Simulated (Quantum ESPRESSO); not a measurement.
# InP: electronic free energy of the static lattice less the lowest against volume, fitted and tested on a withheld row

The database entry behind the starting cell differs from later determinations by our own check (0.1 to 0.3 % short, probably kX units), so it need not match the best structure at ambient conditions.

System: InP, 1 In and 1 P in the cell, space group F-43m. From the study “InP (F-43m): a volume series of phonon spectra”.

Method: DFT PBE+D3(BJ), scalar-relativistic, plane waves, GBRV ultrasoft pseudopotentials (Quantum ESPRESSO 7.5). Settings shared by all rows: cutoff 40 Ry, 8×8×8 k-mesh, fixed occupations, SCF threshold 1.00e-12 Ry. The q-mesh is coarse, and the expansion can converge slowly with it. The printed pressures lie 0.57 GPa below −dE/dV of the same runs on average, in a series that spans 5.1 GPa: energy and stress disagree, as they do when the basis is incomplete, so the pressures are not converged.

Each row is one run; the cell is scaled evenly and the fractional positions agree within 0.0002.

Results; the value marked ? is withheld (times on 8 MPI ranks of Arm Neoverse V2, shared host):

```
volume (Å³/atom)  electronic free energy of the static lattice less the lowest (meV/atom)   time
          24.584                                                                    7.801  2.6 s
          24.964                                                                    2.655  2.6 s
          25.344                                                                    0.000  2.6 s
          25.725                                                                        ?  2.7 s
          26.105                                                                    1.903  2.8 s
          26.612                                                                    7.839  3.5 s
```

**Question.** Choose a law, fit it, and give the withheld electronic free energy of the static lattice less the lowest (volume = 25.725 Å³/atom).

**Law.** Energy against volume follows the Birch–Murnaghan form, which is a polynomial in the Eulerian strain: second order (which fixes B′ at 4), a parabola in t = (V/25.725)^(−2/3) − 1. In symbols, E = c0 + c1 t + c2 t², with electronic free energy of the static lattice less the lowest in meV/atom.

**Fit.** Least squares on 5 rows gives c0 = -0.15776, c1 = -97.847 and c2 = 11638.9.

```
volume (Å³/atom)           t  computed     fit  computed − fit
          24.584    0.030707     7.801  7.8122         -0.0112
          24.964    0.020221     2.655  2.6226          0.0324
          25.344   0.0099972     0.000  0.0273         -0.0273
          26.105  -0.0097281     1.903  1.8956          0.0074
          26.612   -0.022346     7.839  7.8405         -0.0015
```

The slope vanishes at t = 0.004203, so the minimum lies at V = 25.725 × (1 + t)^(−3/2) = 25.56 Å³/atom. There B = V d²E/dV² = (4/9)(1 + t)² (d²E/dt²) / V = 65.4 GPa.

**Prediction.** At volume = 25.725 Å³/atom, t = 0, so the law predicts -0.1578 meV/atom. The computed value is 0.008 meV/atom, 0.1658 above the prediction. The row lies between fitted rows, so this is an interpolation. The miss is 8.3 times the rms residual of the fit, 0.0199.

So the prediction fails: the law follows the fitted rows but not this one.

[Logs are printed without paths, hosts, clocks, repeated set-up lines and the standing remarks that a program may print on its own settings, such as how far it seeks lower states.]

[Hosts, paths, dates, database ids (printed as entryN), source tags and the programs' standing remarks are cut or masked in the printed files.]

[A step with changed settings may run another functional than the one named; its input shows which.]
